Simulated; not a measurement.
# C_i (6-fold void) (−3) in a 108-atom cell of SiC (P6_3mc), part 2 of 2

Aim: the structure, spin and electronic states of C_i (6-fold void) in SiC (P6_3mc) with charge −3. The model is a cell of 108 host atoms with 1 C put in.

Plane-wave PAW DFT, r2SCAN; relaxation and single points of a defect supercell at fixed charge in a uniform background.

So far: The starting structure; Relaxing the atoms, r2SCAN.

**2. Relaxing the atoms, r2SCAN (continued)**

Level of this step: plane-wave PAW DFT, r2SCAN; relaxation of all atoms of a defect supercell at fixed charge in a uniform background; PAW set soft_1.

Relaxation path (22 of 25):

```csv
step,energy less that of the first step (eV),largest force component (eV/Å)
1,0.0000,2.7157
2,-3.1226,1.3649
3,-4.4853,0.8637
4,-4.8898,0.3199
6,-4.9385,0.2868
7,-4.9693,0.3532
8,-4.9880,0.4344
9,-5.0112,0.1818
10,-5.0227,0.2303
11,-5.0320,0.3528
12,-5.2397,1.7387
14,-6.1896,1.0280
15,-6.7648,0.9965
16,-7.2163,1.7374
17,-7.7329,1.5326
18,-7.9911,1.2907
19,-8.3641,0.5473
20,-8.3908,0.5511
22,-8.4063,0.0783
23,-8.4071,0.0880
24,-8.4089,0.0144
25,-8.4089,0.0144
```

Relaxation steps 5, 21 were tried and not accepted.

The atoms that moved most (Å, from the sites as typed, ahead of the random displacement, the mean shift of all atoms taken out):

```csv
atom,dx,dy,dz,length
C109,-1.192,-1.091,0.713,1.766
C83,-0.417,0.259,0.305,0.577
Si74,0.054,-0.020,0.362,0.367
Si5,0.282,-0.153,-0.173,0.365
C8,0.174,-0.088,-0.167,0.257
Si75,-0.041,0.042,0.116,0.130
C81,-0.042,0.044,0.076,0.097
Si2,0.057,0.000,-0.077,0.095
```

The largest force component ends at 0.0144 eV/Å, within the tolerance of 0.02 eV/Å. The energy fell by 8.41 eV, counted from the randomly displaced start.

Neighbours of C109 at the end:

```csv
atom,distance (Å)
C83,1.472
Si5,1.697
Si74,1.953
Si77,2.021
Si17,2.049
C8,2.409
C80,2.677
C20,2.686
```

Among the bonds that opened: C83–Si5 1.89 to 2.82 Å.

Among the atoms that came to bonding distance: Si77–C109 2.02 Å (from 3.68); C83–C109 1.47 Å (from 2.38).

**3. Levels and charges at this geometry**

Defect states can disperse in a cell of this size, so the energy is taken again at a 2×2×2 shifted mesh, on the relaxed structure. This run also reports how far each state near the gap is spread, and the spin density at the nuclei.

The sampling is now a 2×2×2 shifted mesh.

File qm3_M1.point/input.yaml:

```yaml
crystal:
  checkpoint: "../qm3_M1.relax.run"
  host: checkpoint
total_charge: -3
basis:
  ecutwfc: 500
  xc_grid: 2
hamiltonian:
  xc: r2scan
  pseudopotentials: { kind: paw, paw: { folder: soft_1 } }
kpoints:
  mp_grid: { grid: [2, 2, 2], shift: [0.5, 0.5, 0.5] }
magnetization:
  spin_polarized: true
  initial_magnetization: 1
  spin_locking: { lock_magnetization: hard }
scf:
  occupations: { method: fermi_dirac, width: 0.01 }
  max_iter: 80
output:
  forces: true
  eigenvalues: true
  charged_corrections:
    epsilon: [7.09, 7.09, 7.35]
    static_epsilon: [10.43, 10.43, 10.95]
    defect_position: [0.111111, 0.222222, 0.437048]
  eigenstates: { localisation: true }
  populations: true
  efg: {}
  band_densities: [{ bands: [v1, v1] }, { bands: [c1, c1] }]
  write_density: true
  write_potential: true
  volumetric_format: npy
checkpoint:
  read: "../qm3_M1.relax.run"
  write: "../qm3_M1.point.run"
  compress: false
  write_wavefunctions: false
  write_every: 100000
```

On the command line:

```sh
dft run input.yaml --threads 4 --pin off --max-ram 15073MiB --backend cpu --events-out ev --progress --plain --runs-dir out
```

Numbers of over 12 decimals in the logs are rounded to 6 here.

Output:

```text
[...]
crystal.checkpoint: the structure is that of <dir>, a `relax` run, at its step 25: its result, under r2scan at a charge of -3 e; 109 atoms read, 0 with a starting moment; crystal.structure_sha256 for this input is
[...]
Crystal: 109 atoms, lattice volume = 1116.095 Å³
Basis set: ecut = 500 eV, 28399 PW (Γ), exchange–correlation on 144×144×240 points (8 copies of the dense FFT grid, shifted against one another)
Bands: 329, of which v1, the nominal top of the filled ones, is band 220 counted from 1 (219 counted from 0)
Symmetry: 1 space group operations
[...]
k-points: 4 of 8 (time reversal used)
[...]
Stability of the state it starts from, as read at its close in the collinear treatment: not read, because the mixer in use, unlike msr1, does not test its closes by its own steps (another_mixer); its run was given moments
Starting moments: Σ|m| = 1 μB on 109 of 109 sites; this step starts from the density that it was given
[...]
SCF iter  11: F=-48341.713385 eV  HF=-48341.713385 eV  |F-HF|=1.19e-9  |Δ(HF+E_count)|=  8.66e-10  Δρ=5.76e-7 (↑5.76e-7 ↓5.69e-7)  dr2=1.17e-8  dr2_τ=4.77e-11  dr2_m=1.77e-10  M=1.000 μB ∫|m|=1.121 μB  ethr=8.79e-12  ⟨swp⟩=8.0  Hψ=12723  notcnv=0
SCF 1 converged in 11 iterations: F = -48341.713385 eV  dr2 = 1.17e-8
[...]
this state was not tested for a lower state beside it, because the mixer in use, unlike msr1, does not test its closes by its own steps (another_mixer; see scf.mixing.algorithm and scf.lower_state_search)
SCF converged after 11 iterations
Magnetization: 1.0000 μB (220.0000 up, 219.0000 down)
Absolute magnetization: 1.1252 μB (∫|ρ↑−ρ↓|, with the PAW one-centre terms)
[...]
Per-site moments (μB) at R_I (Å): [(0.00246958, 0.770039), (0.00154768, 0.744958), (0.00320992, 0.771903), [... 106 left out ...]
Free energy (F): -48341.713385 eV
[...]
Internal energy: -48341.710674 eV  (E = F + TS)
E sigma→0 (E₀):  -48341.712030 eV
Entropy (-TS):   -0.002711 eV (-0.025 meV/atom)
Fermi energy:    12.167934 (↑ 12.202047, ↓ 11.642061) eV
[...]
--- Forces (eV/Å), atoms counted from 1 ---
  atom   1  Si     0.16737942    -0.08228456     0.13576525
  atom   2  Si    -0.08935734    -0.01079523    -0.01038885
  [... 2 atoms left out ...]
  atom   5  Si    -0.07046807     0.03589164    -0.02811078
  [... 2 atoms left out ...]
  atom   8  C      0.19302468    -0.13295411    -0.09357470
  [... 5 atoms left out ...]
  atom  14  Si    -0.01211740     0.02358060    -0.01799781
  [... 2 atoms left out ...]
  atom  17  Si     0.12050957    -0.15037735     0.07855531
  [... 2 atoms left out ...]
  atom  20  C      0.12132368     0.01784091     0.03913135
  [... 2 atoms left out ...]
  atom  23  C      0.00793406     0.00077892     0.03309877
  [... 29 atoms left out ...]
  atom  53  Si    -0.00433754     0.01029924    -0.04398318
  [... 2 atoms left out ...]
  atom  56  C      0.13675864    -0.03168498     0.00631707
  [... 17 atoms left out ...]
  atom  74  Si    -0.01427054    -0.01019296     0.04034009
  [... 34 atoms left out ...]
  atom 109  C     -0.04639406     0.02394405    -0.17341672
  max |Σ_I F_I| component: 1.14e-2 eV/Å
--- PAW observables at the nuclei: V_zz in 10²¹ V/m², potentials from the cell's mean, atoms counted from 1 ---
  [... 8 lines on atoms farther from the defect left out ...]
  atom   5  Si V_zz =    -4.872011   η = 0.1122   by run symmetry: allowed
            electrostatic potential = -1363.173784 V   contact ρ = 12851.272864 e/Å³   contact ρ_s (e/Å³): all electrons +0.060889, valence +0.060045
  [... 4 lines on atoms farther from the defect left out ...]
  atom   8  C  V_zz =    +1.085939   η = 0.9879   by run symmetry: allowed
[...]
atom  14  Si V_zz =    -1.067509   η = 0.5476   by run symmetry: allowed
[...]
atom  17  Si V_zz =    -2.646788   η = 0.6633   by run symmetry: allowed
[...]
atom  20  C  V_zz =    -0.474312   η = 0.8796   by run symmetry: allowed
[...]
atom  23  C  V_zz =    +0.186586   η = 0.4578   by run symmetry: allowed
[...]
atom  53  Si V_zz =    +0.503941   η = 0.6817   by run symmetry: allowed
[...]
atom  56  C  V_zz =    +0.212822   η = 0.0968   by run symmetry: allowed
[...]
atom  74  Si V_zz =    +1.752288   η = 0.5719   by run symmetry: allowed
[...]
atom 109  C  V_zz =    -1.908264   η = 0.5946   by run symmetry: allowed
[...]
F Makov-Payne    = n/a  (the rows are of the electrons' constant alone; dft place-levels tells what screens the charge)
[...]
--- Band table (eV; the first three rows and the last of 8) ---
[...]
[... further k-points left out ...]
--- Löwdin populations: 109 sites ---
  site symbol       q [e]    m [muB]
     0     Si      2.9570     0.0106
     1     Si      2.9379     0.0080
  [... 2 atoms left out ...]
     4     Si      2.9659     0.0073
  [... 2 atoms left out ...]
     7      C      4.9924     0.0039
  [... 5 atoms left out ...]
    13     Si      2.9468     0.0044
  [... 2 atoms left out ...]
    16     Si      2.8612     0.0069
  [... 2 atoms left out ...]
    19      C      5.0172     0.0026
  [... 2 atoms left out ...]
    22      C      4.9775     0.0031
  [... 29 atoms left out ...]
    52     Si      2.9629     0.0092
  [... 2 atoms left out ...]
    55      C      4.9953     0.0021
  [... 17 atoms left out ...]
    73     Si      2.9459     0.0025
  [... 34 atoms left out ...]
   108      C      4.8416     0.0013
  spilling = 0.011051 (of n_electrons = 439.000000)
--- Band densities, each state counted as filled ---
  window                                       electrons  max residual (eV)  cut levels
  bands: [v1, v1]                    1.000000 + 1.000000             2.5e-4           0
  bands: [c1, c1]                    1.000000 + 1.000000             1.8e-4           0
```

Run time: 8.7 min. Hardware: 4 threads of Arm Neoverse V2, shared host; peak memory 9.1 GiB; 33 min of CPU time.

Under r2SCAN at a 2×2×2 shifted mesh the largest force component on this structure is 0.23 eV/Å, so it isn't at rest in these settings.

States next to the filling edge at the first k-point, on the run's own zero (eigenstates.tsv). The participation number counts the atoms that a state is spread over, of 109; bands count from 0.

```csv
spin,band,energy (eV),occupation,participation,largest share on,share
down,213,9.026,1.00,73.6,C68,0.03
down,214,9.128,1.00,47.6,C8,0.06
down,215,9.321,1.00,36.4,C82,0.10
down,216,9.714,1.00,13.9,C109,0.15
down,217,10.744,1.00,9.4,C109,0.22
down,218,11.082,1.00,9.2,C109,0.27
down,219,12.272,0.00,93.7,Si75,0.02
down,220,12.390,0.00,68.5,Si16,0.03
down,221,12.567,0.00,86.7,Si28,0.02
down,222,12.838,0.00,76.3,Si27,0.03
down,223,12.949,0.00,97.0,Si37,0.02
up,213,9.018,1.00,73.4,C68,0.03
up,214,9.120,1.00,47.6,C8,0.06
up,215,9.315,1.00,36.7,C82,0.10
up,216,9.705,1.00,14.0,C109,0.15
up,217,10.734,1.00,9.4,C109,0.22
up,218,11.074,1.00,9.4,C109,0.27
up,219,12.223,0.10,93.9,Si75,0.02
up,220,12.343,0.00,67.9,Si16,0.03
up,221,12.515,0.00,86.8,Si28,0.02
up,222,12.797,0.00,76.9,Si27,0.03
up,223,12.903,0.00,96.4,Si37,0.02
```

Valence electrons by atom (Löwdin), nearest atoms first, with the excess over far atoms of the same element, which can also hold differences between inequivalent host sites (the log counts sites from 0):

```csv
atom,distance from the centre (Å),electrons,excess
C109,1.77,4.842,-0.151
Si53,1.98,2.963,-0.002
C56,2.01,4.995,0.002
Si17,2.06,2.861,-0.103
C20,2.09,5.017,0.024
Si5,2.10,2.966,0.001
Si74,2.12,2.946,-0.019
C8,2.18,4.992,0.000
```

The atoms' spheres hold 0.18 of the 1 μB, none over 0.01 μB.

Contact couplings A = (2/3) μ0 ge μB gN μN ρs / (2S h), for each element's most abundant magnetic isotope:

```csv
atom,isotope,distance from the centre (Å),contact spin density (e/Å³),A (MHz)
Si73,29Si,6.75,0.140,-18.4
C33,13C,5.12,0.107,17.9
C21,13C,5.11,0.0968,16.1
C96,13C,8.02,0.0956,15.9
C48,13C,6.75,0.0952,15.9
C84,13C,6.72,0.0951,15.8
C69,13C,6.70,0.0948,15.8
Si85,29Si,7.99,0.116,-15.3
Si37,29Si,6.72,0.115,-15.1
C70,13C,5.84,0.0884,14.7
```

Electrostatic potential energy in the ac plane at fractional y = 0.222, through the centre, with atoms of Si and C within 0.45 Å of it. With pseudopotentials it is smooth inside the atoms' cores, unlike the true potential.

Values in eV, 13 rows by 16 columns, each cell a mean:
```
  9  10  11   9   5   8  10  10  10   6   6  10  10  10   8   5
  4 -10 -10   4   9   7  -7 -10  -1   9   8  -3 -10  -7   8   9
  0 -13 -13   1  11   6 -12 -12  -7   9   9  -7 -11 -11   7  11
  6 -20 -18   6   8   8 -12 -21   0   8   9  -5 -24  -8   7   6
  9   4   4   6   1   6   6   2   7   1   3   8   4   8   4   2
 12  13  13  11   8  10  13  13  12   9   9  12  13  10   0   7
  9  13  12   6   0   4  11  12   9   3   3  10  12  10   3   1
 11  13  13  11   9  10  12  13  12  10  10  12  13  12   9   8
  8  12  12   8   1   5  10  12   9   1   3  10  12  11   7   3
 12   9   9  10   9  10   9   9  10   9   9  10   9  10  12  12
 -3 -15 -17   0   9   5 -15 -13  -9   8   8 -10 -14 -16   5   9
  6  -9  -8   7  12   9  -5 -12   1  11  11   2 -11  -4   9  11
  4 -22 -20   5   4   6 -13 -25  -2   5   5  -3 -25 -12   6   4
```
Columns run along a (9.2 Å; values clipped at the 3rd and 97th percentile), rows up along c (15.1 Å). Atoms in or near the plane, at fractional coordinates: Si at (0.11, 0.83), Si at (0.11, 0.17), C at (0.11, 0.71), C at (0.11, 0.04), Si at (0.45, 0.83), Si at (0.45, 0.16), C at (0.45, 0.71), C at (0.45, 0.04), Si at (0.78, 0.83), Si at (0.78, 0.17), C at (0.78, 0.71), C at (0.78, 0.04).

Valence density in the ac plane at fractional y = 0.222, through the centre, with atoms of Si and C within 0.45 Å of it. It is the smooth field of the valence electrons, not physical close to the nuclei.

Values in e/Å³, 13 rows by 16 columns, each cell a mean:
```
0.2 0.2 0.2 0.2 0.2 0.2 0.2 0.2 0.2 0.2 0.2 0.2 0.2 0.2 0.2 0.2
0.4 0.3 0.3 0.4 0.4 0.4 0.3 0.2 0.4 0.4 0.4 0.4 0.2 0.3 0.4 0.5
0.3 0.4 0.4 0.3 0.2 0.3 0.4 0.4 0.3 0.2 0.2 0.4 0.5 0.4 0.3 0.2
0.6 1.4 1.4 0.6 0.2 0.4 1.2 1.5 0.8 0.3 0.3 1.0 1.6 1.1 0.4 0.2
0.4 0.5 0.6 0.4 0.3 0.3 0.5 0.6 0.4 0.3 0.3 0.4 0.5 0.4 0.4 0.3
0.2 0.1 0.1 0.2 0.5 0.3 0.1 0.1 0.2 0.5 0.4 0.2 0.1 0.5 1.0 0.6
0.3 0.1 0.1 0.3 0.6 0.4 0.1 0.1 0.2 0.5 0.5 0.2 0.1 0.2 0.5 0.6
0.2 0.1 0.1 0.2 0.4 0.3 0.1 0.1 0.2 0.3 0.3 0.1 0.1 0.1 0.3 0.4
0.3 0.1 0.1 0.3 0.7 0.5 0.2 0.1 0.3 0.6 0.5 0.2 0.1 0.2 0.4 0.5
0.2 0.1 0.1 0.2 0.3 0.2 0.1 0.1 0.2 0.3 0.3 0.2 0.1 0.1 0.2 0.3
0.5 0.2 0.3 0.5 0.5 0.5 0.3 0.2 0.4 0.5 0.5 0.4 0.2 0.3 0.5 0.4
0.3 0.7 0.7 0.3 0.1 0.2 0.6 0.8 0.4 0.2 0.2 0.4 0.8 0.6 0.2 0.1
0.7 1.4 1.4 0.6 0.3 0.5 1.2 1.5 0.9 0.3 0.4 0.9 1.5 1.2 0.5 0.3
```
Columns run along a (9.2 Å), rows up along c (15.1 Å). Atoms in or near the plane, at fractional coordinates: Si at (0.11, 0.83), Si at (0.11, 0.17), C at (0.11, 0.71), C at (0.11, 0.04), Si at (0.45, 0.83), Si at (0.45, 0.16), C at (0.45, 0.71), C at (0.45, 0.04), Si at (0.78, 0.83), Si at (0.78, 0.17), C at (0.78, 0.71), C at (0.78, 0.04).

From the caveats of place-levels on the r2SCAN run of this state at a 2×2×2 shifted mesh, each cut to its opening words:

- charge −3 (1 μB): it parts from the run at its places by a charge that spreads by about 1.7 Å along one vector (1.4 Å or more is wide), by its potential at epsilon [7.09, 7.09, [...]
- charge −3 (1 μB): a band-filling correction moves a carrier to the host's band edge, which changes its energy by -0.554 eV
- charge −3 (1 μB): its alignment with the host at atomic sites is doubtful: the mean over the far sites moves by -0.1375 eV from their farther parts to their nearer, more than [...]
- charge −3 (1 μB): the host's ions (past the first shell or, of a walk that freed a part, those that it held) aren't shown at rest: they stand up to 0.142 Å off their sites, 0.46 [...]
- charge −3 (1 μB): the far atoms show a dipole or second moment of the defect's charge, for which the correction takes or leaves out 0.237 eV: further moments aren't read, and [...]
- charge −3 (1 μB): its moments are held at its close (magnetization.spin_locking), by a field of 0.034 eV a Bohr magneton, and its energy and levels are of the state that this [...]
- charge −3 (1 μB): flagged: stability check not made

**4. Outcome**

```yaml
charge: −3
total_moment: 1.00 μB, locked in the input
energy_gained_in_the_first_finished_relaxation_of_this_state_as_set_up: 8.41 eV, from the start as set up
largest_displacement_from_the_places_given_at_the_start: 1.77 Å
neighbours_of_c109: C 1.47, Si 1.70, Si 1.95, Si 2.02, Si 2.05, C 2.41 Å
states_at_the_filling_edge: filled in part
```

In words: At charge −3 the cell relaxes by 8.41 eV from its start (a figure that depends in part on that start) in its first finished relaxation; after the last one (r2SCAN) atoms stand up to 1.77 Å from the places given at the start. place-levels (r2SCAN) holds charge −3 at 1 μB, and puts (−2/−3) at 2.37 eV (with band filling) (no change of the lowest state) above the valence top, with a gap of 2.37 eV. The energy fell by 8.409 eV from the randomly displaced start; against the sites as typed, C109 ends farthest off, by 1.77 Å, once the mean shift is taken out. C109 ends 1.77 Å from where it was put, so the defect's name tells the start alone. Against a neutral run at the same places, place-levels reads the difference in charge as wide (1.67 Å where it is widest against the cell, wide from 1.39 Å); the carrier so read can be that of either run. Under r2SCAN at a 2×2×2 shifted mesh, some levels at the filling edge are filled in part, under a smearing of 0.01 eV. Under r2SCAN at a 2×2×2 shifted mesh, the place-levels run that reads this state adds a band-filling term of -0.55 eV, which it does where it finds carriers beyond a band edge of the host. Under r2SCAN the spin or a carrier reads as spread out; as far as it is, those hyperfine couplings shrink as the cell grows and aren't those of a centre alone. Keep in mind: r2SCAN makes the gap too small and tends to spread out bound carriers; force components of up to 0.23 eV/Å remain in a run at the final settings.

[Logs are printed without paths, hosts, clocks, repeated set-up lines and the standing remarks that a program may print on its own settings, such as how far it seeks lower states.]

[Hosts, paths, dates, database ids (printed as entryN), source tags and the programs' standing remarks are cut or masked in the printed files.]

[A defect's name tells the site on which it was built; relaxed atoms can leave that site.]

[For some hosts the program warned that the k-mesh of the response run may be too coarse for force constants and the static dielectric constant; such warnings are not shown here.]
